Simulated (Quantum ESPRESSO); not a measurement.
**Mg (Magnesium): phonons by linear response**

How does Mg (Magnesium) vibrate, and is this structure a minimum?

Method: DFT LDA, scalar-relativistic, plane waves, PseudoDojo norm-conserving pseudopotentials, in Quantum ESPRESSO 7.5.

Report form: the programs' logs are mostly left out.

### 1. The structure

The structure is hexagonal, space group P6_3/mmc (No. 194). Conventional cell: a = 3.209 Å, b = 3.209 Å, c = 5.210 Å, α = 90.00°, β = 90.00°, γ = 120.00°. Nearest to Mg lie 12 Mg at 3.20 to 3.21 Å.

### 2. A first look

Before anything dear is run, a loose run with smearing shows whether this is a metal and how far the cell is from rest.

File probe.in:

```
&CONTROL
  calculation = 'scf'
  prefix      = 'x'
  outdir      = './tmp'
  pseudo_dir  = './pseudo'
  tprnfor     = .true.
  tstress     = .true.
  verbosity   = 'high'
/
&SYSTEM
  ibrav       = 4
  celldm(1)   = 6.06469805
  celldm(3)   = 1.62350045
  nat         = 2
  ntyp        = 1
  ecutwfc     = 84.0
  occupations = 'smearing'
  smearing    = 'gaussian'
  degauss     = 0.01
/
&ELECTRONS
  conv_thr         = 1.0d-07
  mixing_beta      = 0.7
  electron_maxstep = 100
/
ATOMIC_SPECIES
 Mg     24.3050  Mg.upf
ATOMIC_POSITIONS crystal
 Mg     0.333333333   0.666666667   0.250000000
 Mg     0.666666667   0.333333333   0.750000000
K_POINTS automatic
 6 6 4 0 0 0
```

Launch:

```console
OMP_NUM_THREADS=1 mpirun -n 8 pw.x -nk 8 -in probe.in > probe.out
```

It took 1.8 s on 8 MPI ranks of Arm Neoverse V2, shared host; 14 s of CPU time.

Numbers from this step:

```
volume per atom   : 23.24 Å³
pressure          : -2.4 GPa
gap on the k-mesh : 0 eV
```

No gap opens on this mesh, so smearing is kept; the start stands at -2.4 GPa.

### 3. Relaxation

The relaxation runs at a cutoff a fifth above that of the response, since stress converges more slowly with the basis than frequencies do. Forces and stress are brought to rest with tight thresholds.

File relax.in:

```
&CONTROL
  calculation   = 'vc-relax'
  prefix        = 'x'
  outdir        = './tmp'
  pseudo_dir    = './pseudo'
  tprnfor       = .true.
  tstress       = .true.
  forc_conv_thr = 2.0d-05
  etot_conv_thr = 1.0d-07
  nstep         = 40
/
&SYSTEM
  ibrav       = 4
  celldm(1)   = 6.06469805
  celldm(3)   = 1.62350045
  nat         = 2
  ntyp        = 1
  ecutwfc     = 101
  occupations = 'smearing'
  smearing    = 'mv'
  degauss     = 0.02
/
&ELECTRONS
  conv_thr         = 1.0d-11
  mixing_beta      = 0.7
  electron_maxstep = 100
/
&IONS
/
&CELL
  press_conv_thr = 0.2
/
ATOMIC_SPECIES
 Mg     24.3050  Mg.upf
ATOMIC_POSITIONS crystal
 Mg     0.333333333   0.666666667   0.250000000
 Mg     0.666666667   0.333333333   0.750000000
K_POINTS automatic
 15 15 8 0 0 0
```

Launch:

```console
OMP_NUM_THREADS=1 mpirun -n 8 pw.x -nk 8 -in relax.in > relax.out
```

The job ended after 98 s (8 MPI ranks; 13 min of CPU time).

The steps of the relaxation:

```
step  energy less that of the first step (eV)  largest force (eV/Å)  pressure (GPa)  volume (Å³)
   1                                   0.0000                0.0000           -2.39        46.47
   2                                  -0.0079                0.0000           -2.02        45.91
   3                                  -0.0170                0.0000           -1.44        45.09
   4                                  -0.0245                0.0000           -0.50        43.92
   5                                  -0.0256                0.0000            0.07        43.27
   6                                  -0.0256                0.0000            0.04        43.30
   7                                  -0.0257                0.0000            0.01        43.33
   8                                  -0.0258                0.0000            0.00        43.35
   9                                  -0.0258                0.0000           -0.01        43.35
  10                                  -0.0258                0.0000            0.00        43.35
  11                                  -0.0258                0.0000            0.00        43.35
  12                                  -0.0257                0.0000           -0.01        43.35
```

| conventional cell, symmetrised | before | after | change |
| --- | --- | --- | --- |
| a (Å) | 3.209 | 3.151 | -1.8 % |
| b (Å) | 3.209 | 3.151 | -1.8 % |
| c (Å) | 5.210 | 5.041 | -3.3 % |
| volume (Å³/atom) | 23.24 | 21.67 | -6.7 % |

Final coordinates:

```
Mg
1.0
     3.15116    0.00000    0.00000
    -1.57558    2.72898    0.00000
     0.00000    0.00000    5.04073
Mg
2
Direct
  0.33333 0.66667 0.25000
  0.66667 0.33333 0.75000
```

The last row of the table of steps is pw.x's closing run on a basis chosen anew for the final cell, so its energy can jump.

Read from the output:

* volume per atom: 21.67 Å³
* pressure: -0.006000 GPa

The volume changes by -6.7 % from the cell with which this run began.

### 4. Self-consistent run for the response

The response is built on this ground state, so it is converged far tighter than an energy would need. Smearing stays on, as the first look found no gap above 0.3 eV.

File scf.in:

```
&CONTROL
  calculation = 'scf'
  prefix      = 'x'
  outdir      = './tmp'
  pseudo_dir  = './pseudo'
  tprnfor     = .true.
  tstress     = .true.
/
&SYSTEM
  ibrav       = 4
  celldm(1)   = 5.954825
  celldm(3)   = 1.59964498
  nat         = 2
  ntyp        = 1
  ecutwfc     = 84.0
  occupations = 'smearing'
  smearing    = 'mv'
  degauss     = 0.02
/
&ELECTRONS
  conv_thr         = 1.0d-12
  mixing_beta      = 0.7
  electron_maxstep = 100
/
ATOMIC_SPECIES
 Mg     24.3050  Mg.upf
ATOMIC_POSITIONS crystal
 Mg     0.333333333   0.666666667   0.250000000
 Mg     0.666666667   0.333333333   0.750000000
K_POINTS automatic
 15 15 8 0 0 0
```

Launch:

```console
OMP_NUM_THREADS=1 mpirun -n 8 pw.x -nk 8 -in scf.in > scf.out
```

Wall time 10 s (8 MPI ranks).

Read from the output:

```yaml
pressure: -0.02967 GPa
```

The cell stands at -0.030 GPa, close enough for phonons.

### 5. Levels on a dense mesh

The coupling is a sum over pairs of states at the Fermi level and needs a much denser mesh than the density does.

scf_fit.in, as its differences from scf.in of step 4:

```diff
@@ -18,5 +18,6 @@
   degauss     = 0.02
+  la2F        = .true.
 /
 &ELECTRONS
-  conv_thr         = 1.0d-12
+  conv_thr         = 1.0d-10
   mixing_beta      = 0.7
@@ -30,2 +31,2 @@
 K_POINTS automatic
- 15 15 8 0 0 0
+ 30 30 16 0 0 0
```

Launch:

```console
OMP_NUM_THREADS=1 mpirun -n 8 pw.x -nk 8 -in scf_fit.in > scf_fit.out
```

The job ended after 52 s (8 MPI ranks; 7 min of CPU time).

Read from the output:

| Quantity | Value |
| --- | --- |
| pressure | -0.006000 GPa |

### 6. Self-consistent run for the response

The run on the dense mesh left its levels for the electron-phonon sums; ph.x needs the ground state on the coarse mesh, so pw.x runs once more in the same folder.

scf.in is that of step 4.

Launch:

```console
OMP_NUM_THREADS=1 mpirun -n 8 pw.x -nk 8 -in scf.in > scf.out
```

Wall time 10 s (8 MPI ranks).

Read from the output:

```yaml
pressure: -0.02967 GPa
```

### 7. Phonons on a q mesh

Linear response treats each wavevector in the unit cell, with no supercell; the 3×3×2 mesh fixes the range of the force constants to be had. The change of the potential is kept for the electron-phonon matrix elements.

File ph.in:

```
phonons
&INPUTPH
  prefix          = 'x'
  outdir          = './tmp'
  fildyn          = 'x.dyn'
  tr2_ph          = 1.0d-18
  alpha_mix(1)    = 0.4
  nmix_ph         = 8
  ldisp           = .true.
  nq1             = 3
  nq2             = 3
  nq3             = 2
  electron_phonon = 'interpolated'
  fildvscf        = 'dvscf'
  el_ph_sigma     = 0.005
  el_ph_nsigma    = 10
/
```

Launch:

```console
OMP_NUM_THREADS=1 mpirun -n 8 ph.x -nk 8 -in ph.in > ph.out
```

Wall time 43 min (8 MPI ranks).

This step gave:

| Property | Result |
| --- | --- |
| largest acoustic frequency at the zone centre before the sum rule | 15.01 cm⁻¹ |
| highest optical zone-centre mode (no LO-TO term) | 261.6 cm⁻¹ |
| lowest optical zone-centre mode | 132.9 cm⁻¹ |
| lowest mode on the q mesh (acoustic ones at the zone centre apart) | 99.31 cm⁻¹ |

Frequencies (cm⁻¹) at each irreducible wavevector; negative means imaginary. Frequencies by wavevector:

| q (fractions) | star | mode 1 | mode 2 | mode 3 | mode 4 | mode 5 | mode 6 |
| --- | --- | --- | --- | --- | --- | --- | --- |
| 0 0 0 | 1 | 10.37 | 10.37 | 15.01 | 132.9 | 132.9 | 261.6 |
| 0 0 -0.5 | 1 | 99.31 | 99.31 | 99.31 | 99.31 | 186.1 | 186.1 |
| 0 0.3333 0 | 6 | 106.3 | 117.8 | 176.8 | 196.1 | 218.8 | 231.2 |
| 0 0.3333 -0.5 | 6 | 143.6 | 143.6 | 156.5 | 156.5 | 234.4 | 234.4 |
| 0.3333 0.3333 0 | 2 | 179.2 | 179.2 | 188.7 | 197.4 | 197.4 | 231.9 |
| 0.3333 0.3333 -0.5 | 2 | 139.5 | 139.5 | 211.2 | 211.2 | 239 | 239 |

Couplings of single modes at a Gaussian broadening of 0.02 Ry, as ph.x prints them; it sets λ to zero for modes under 20 cm⁻¹. Mode couplings:

```
     q (fractions)  mode  frequency (cm⁻¹)       λ  linewidth γ (GHz)
          0 0 -0.5     1             99.31  0.0024               0.11
          0 0 -0.5     2             99.31  0.0025               0.11
          0 0 -0.5     3             99.31  0.0025               0.11
          0 0 -0.5     4             99.31  0.0025               0.11
          0 0 -0.5     5             186.1  0.0519               8.44
          0 0 -0.5     6             186.1  0.0593               9.65
        0 0.3333 0     1             106.3  0.0108               0.57
        0 0.3333 0     2             117.8  0.0291                1.9
        0 0.3333 0     3             176.8  0.0092               1.35
        0 0.3333 0     4             196.1   0.084              15.17
        0 0.3333 0     5             218.8   0.068               15.3
        0 0.3333 0     6             231.2  0.0566               14.2
     0 0.3333 -0.5     1             143.6  0.0157               1.52
     0 0.3333 -0.5     2             143.6  0.0135               1.31
     0 0.3333 -0.5     3             156.5  0.0245               2.82
     0 0.3333 -0.5     4             156.5  0.0258               2.97
     0 0.3333 -0.5     5             234.4  0.0497              12.82
     0 0.3333 -0.5     6             234.4  0.0474              12.23
   0.3333 0.3333 0     1             179.2   0.023               3.47
   0.3333 0.3333 0     2             179.2  0.0243               3.66
   0.3333 0.3333 0     3             188.7  0.0145               2.43
   0.3333 0.3333 0     4             197.4  0.1141              20.88
   0.3333 0.3333 0     5             197.4  0.1056              19.34
   0.3333 0.3333 0     6             231.9  0.0576              14.55
0.3333 0.3333 -0.5     1             139.5  0.0172               1.57
0.3333 0.3333 -0.5     2             139.5  0.0198               1.81
0.3333 0.3333 -0.5     3             211.2  0.0403               8.45
0.3333 0.3333 -0.5     4             211.2  0.0403               8.44
0.3333 0.3333 -0.5     5               239  0.0651              17.45
0.3333 0.3333 -0.5     6               239   0.073              19.58
```

Optical modes; normalised displacements of the dynamical-matrix file. Modes at Γ:

```
mode  frequency (cm⁻¹)  symmetry
   1             132.9       E2g
   2             132.9       E2g
   3             261.6       B1g
```

Displacements in mode 2 (132.9 cm⁻¹), the largest set to 1:
```
Mg1  1.00  0.00  0.00
Mg2 -1.00  0.00  0.00
```

Displacements in mode 3 (261.6 cm⁻¹), the largest set to 1:
```
Mg1  0.00  0.00 -1.00
Mg2  0.00  0.00  1.00
```

The acoustic modes at Γ come out as far as 15.0 cm⁻¹ from zero, where they should vanish, a sizeable error of basis and grid.

### 8. Fourier transform to real space

The dynamical matrices of the mesh are Fourier-transformed to force constants in real space.

File q2r.in:

```
&INPUT
  fildyn = 'x.dyn'
  zasr   = 'crystal'
  flfrc  = 'x.fc'
  la2F   = .true.
/
```

Launch:

```console
q2r.x < q2r.in > q2r.out
```

Wall time 0.48 s (1 thread).

### 9. Interpolated phonon bands

From the force constants any wavevector is cheap; points of the mesh come back as solved, but for the sum rule and, in polar crystals, the LO-TO term at Γ; the rest is interpolation.

File matdyn.in:

```
&INPUT
  asr              = 'crystal'
  flfrc            = 'x.fc'
  flfrq            = 'x.freq'
  flvec            = 'x.modes'
  q_in_band_form   = .true.
  q_in_cryst_coord = .true.
/
12
  0.0000000   0.0000000   0.0000000  12  ! GAMMA
  0.5000000   0.0000000   0.0000000  12  ! M
  0.3333333   0.3333333   0.0000000  12  ! K
  0.0000000   0.0000000   0.0000000  12  ! GAMMA
  0.0000000   0.0000000   0.5000000  12  ! A
  0.5000000   0.0000000   0.5000000  12  ! L
  0.3333333   0.3333333   0.5000000  12  ! H
  0.0000000   0.0000000   0.5000000   1  ! A
  0.5000000   0.0000000   0.5000000  12  ! L
  0.5000000   0.0000000   0.0000000   1  ! M
  0.3333333   0.3333333   0.5000000  12  ! H
  0.3333333   0.3333333   0.0000000   1  ! K
```

Launch:

```console
matdyn.x -in matdyn.in > matdyn.out
```

Elapsed: 0.48 s, on 1 thread.

Numbers from this step:

| Property | Result |
| --- | --- |
| lowest frequency on the path | 0 cm⁻¹ |
| mean frequency | 174.6 cm⁻¹ |
| Debye temperature (second moment) | 336 K |
| logarithmic mean frequency | 167 cm⁻¹ |

Matdyn.x, sum rule crystal. The phonon branches at the labelled points (cm⁻¹):

| point | branch 1 | branch 2 | branch 3 | branch 4 | branch 5 | branch 6 |
| --- | --- | --- | --- | --- | --- | --- |
| Γ | 0 | 0 | 0 | 133 | 133 | 262 |
| halfway | 90 | 93 | 161 | 164 | 195 | 244 |
| M | 118 | 145 | 189 | 213 | 226 | 239 |
| halfway | 147 | 154 | 195 | 204 | 216 | 235 |
| K | 179 | 179 | 189 | 198 | 198 | 232 |
| halfway | 106 | 116 | 153 | 192 | 200 | 238 |
| Γ | 0 | 0 | 0 | 133 | 133 | 262 |
| halfway | 56 | 56 | 101 | 125 | 125 | 242 |
| A | 99 | 99 | 99 | 99 | 186 | 186 |
| halfway | 131 | 131 | 147 | 147 | 215 | 215 |
| L | 155 | 155 | 162 | 162 | 254 | 254 |
| halfway | 143 | 143 | 189 | 189 | 248 | 248 |
| H | 140 | 140 | 211 | 211 | 239 | 239 |
| halfway | 134 | 134 | 160 | 160 | 222 | 222 |
| A | 99 | 99 | 99 | 99 | 186 | 186 |
| jump to L | 155 | 155 | 162 | 162 | 254 | 254 |
| halfway | 130 | 147 | 179 | 190 | 238 | 252 |
| M | 118 | 145 | 189 | 213 | 226 | 239 |
| jump to H | 140 | 140 | 211 | 211 | 239 | 239 |
| halfway | 153 | 153 | 196 | 224 | 224 | 226 |
| K | 179 | 179 | 189 | 198 | 198 | 232 |

Lowest modes at the softest wavevector of the mesh; phase exp(i q.(R + tau)). Modes at q = (0.000, 0.000, 0.500):

| mode | frequency (cm⁻¹) |
| --- | --- |
| 1 | 99.3 |
| 2 | 99.3 |
| 3 | 99.3 |
| 4 | 99.3 |
| 5 | 186.1 |
| 6 | 186.1 |

Displacements in mode 1 (99.3 cm⁻¹), the largest set to 1, in the home cell:
```
Mg1 -0.01  0.00  0.00
Mg2 -1.00  0.00  0.00
```

Displacements in mode 5 (186.1 cm⁻¹), the largest set to 1, in the home cell:
```
Mg1  0.00  0.00  0.00
Mg2  0.00  0.00 -1.00
```

Force constants by pair (phonopy on the run's constants); pairs near half the supercell's span include their periodic images. Pair force constants, by row:

```
atom  neighbour  distance (Å)  third of the trace (eV/Å²)  along the pair's line (eV/Å²)
 Mg1     itself             0                       2.928                              –
 Mg1         Mg         3.108                     -0.2527                        -0.7975
 Mg1         Mg         3.151                     -0.2164                         -0.654
 Mg1         Mg         4.426                      0.0092                         0.0165
 Mg1         Mg         5.041                     -0.0411                        -0.1313
 Mg1         Mg         5.433                     -0.0141                        -0.0203
 Mg1         Mg         5.458                     -0.0238                        -0.0279
 Mg1         Mg         5.945                      0.0048                         0.0158
 Mg1         Mg          7.43                     -0.0122                        -0.0117
 Mg2     itself             0                       2.928                              –
 Mg2         Mg         3.108                     -0.2527                        -0.7975
 Mg2         Mg         3.151                     -0.2164                         -0.654
 Mg2         Mg         4.426                      0.0092                         0.0165
 Mg2         Mg         5.041                     -0.0411                        -0.1313
 Mg2         Mg         5.433                     -0.0141                        -0.0203
 Mg2         Mg         5.458                     -0.0238                        -0.0279
 Mg2         Mg         5.945                      0.0048                         0.0158
 Mg2         Mg          7.43                     -0.0122                        -0.0117
```

Harmonic mean-square displacement, third of the trace. Mean-square displacements:

```
T (K)  Mg1 U_eq (Å²)  Mg2 U_eq (Å²)
    0         0.0044         0.0044
  100         0.0061         0.0061
  300        0.01433        0.01433
  600        0.02784        0.02784
```

Mode patterns, pair constants, displacements and means over the zone were worked out by phonopy from the force constants of q2r.x.

All branches are real along the path.

### 10. Density of states

Sums over the zone need many more wavevectors than were solved, so the interpolation is sampled on a dense mesh.

File matdyn.in:

```
&INPUT
  asr    = 'crystal'
  flfrc  = 'x.fc'
  dos    = .true.
  fldos  = 'x.dos'
  nk1    = 16
  nk2    = 16
  nk3    = 9
  deltaE = 0.3
  la2F   = .true.
/
```

Launch:

```console
matdyn.x -in matdyn.in > matdyn.out
```

Elapsed: 24 s, on 1 thread.

This step gave:

```
share of modes beyond 3i cm⁻¹ on the dense interpolated mesh : 0
zero-point energy per atom                                   : 32.46 meV
heat capacity at 300 K                                       : 23.45 J/(mol atoms K)
vibrational entropy at 300 K                                 : 31.23 J/(mol atoms K)
```

The phonon density of states has structure finer than the step of the table below, so its rows give means over 10 cm⁻¹, whole bins alone (the curve runs from 0 to 261 cm⁻¹). Peaks (cm⁻¹: height): 138.0: 0.0643, 187.5: 0.0486, 205.5: 0.0367, 238.5: 0.0755.

Tetrahedra. The phonon density of states by wavenumber; means over each step:

```
wavenumber (cm⁻¹)  phonon density of states (1/cm⁻¹/cell)
               10                                  4.9e-5
               20                                  1.9e-4
               30                                  6.0e-4
               40                                 0.00116
               50                                 0.00202
               60                                 0.00312
               70                                 0.00450
               80                                 0.00645
               90                                 0.00922
              100                                  0.0128
              110                                  0.0186
              120                                  0.0292
              130                                  0.0426
              140                                  0.0534
              150                                  0.0462
              160                                  0.0357
              170                                  0.0384
              180                                  0.0419
              190                                  0.0366
              200                                  0.0322
              210                                  0.0302
              220                                  0.0282
              230                                  0.0399
              240                                  0.0606
              250                                  0.0240
```

Harmonic thermodynamic functions per atom, summed over the density of states scaled to three modes an atom; melting is ignored. Thermodynamic functions:

```csv
T (K),F_vib (meV/atom),S (J/mol-atom/K),C_V (J/mol-atom/K)
0,32.46,0,0
50,32.23,1.864,5.351
100,29.53,8.911,15.15
200,13.11,22.02,21.76
300,-14.75,31.23,23.45
400,-50.82,38.07,24.09
500,-93.18,43.48,24.39
600,-140.6,47.95,24.56
700,-192.3,51.74,24.66
800,-247.7,55.04,24.73
900,-306.3,57.95,24.77
1000,-367.7,60.56,24.8
```

At 300 K the heat capacity has reached 94 % of the Dulong-Petit value.

### 11. Outcome

| Item | Value |
| --- | --- |
| space group after relaxation | P6_3/mmc |
| volume per atom | 21.7 Å³ |
| highest optical zone-centre mode (no LO-TO term) | 261.6 cm⁻¹ |
| lowest optical zone-centre mode | 132.9 cm⁻¹ |
| q mesh | 3×3×2 |
| lowest mode on the q mesh (acoustic ones at the zone centre apart) | 99.3 cm⁻¹ |
| zero-point energy per atom | 32.5 meV |
| heat capacity at 300 K | 23.4 J/(mol atoms K) |
| vibrational entropy at 300 K | 31.2 J/(mol atoms K) |
| imaginary modes on the q mesh | none |

In words: Mg (Magnesium) is dynamically stable on the 3×3×2 mesh; its spectrum reaches 262 cm⁻¹. At the LDA level the optical modes of Mg (Magnesium) at the zone centre run from 133 to 262 cm⁻¹. Along axes with an odd number of divisions the mesh misses the zone-boundary points at one half, where instabilities often lie; those are only interpolated. These are harmonic frequencies at zero temperature: anharmonic shifts and linewidths and thermal expansion are left out. In a metal the frequencies hang on the k mesh and the smearing, most of all near Kohn anomalies. The λ that matdyn.x prints is not taken as a result: on such q meshes it can be far off, most of all in cells of several atoms.

[Host names and launcher messages were left out of these logs when they were recorded.]

[Logs are printed without paths, hosts, clocks, repeated set-up lines and the standing remarks that a program may print on its own settings, such as how far it seeks lower states.]

[Hosts, paths, dates, database ids (printed as entryN), source tags and the programs' standing remarks are cut or masked in the printed files.]
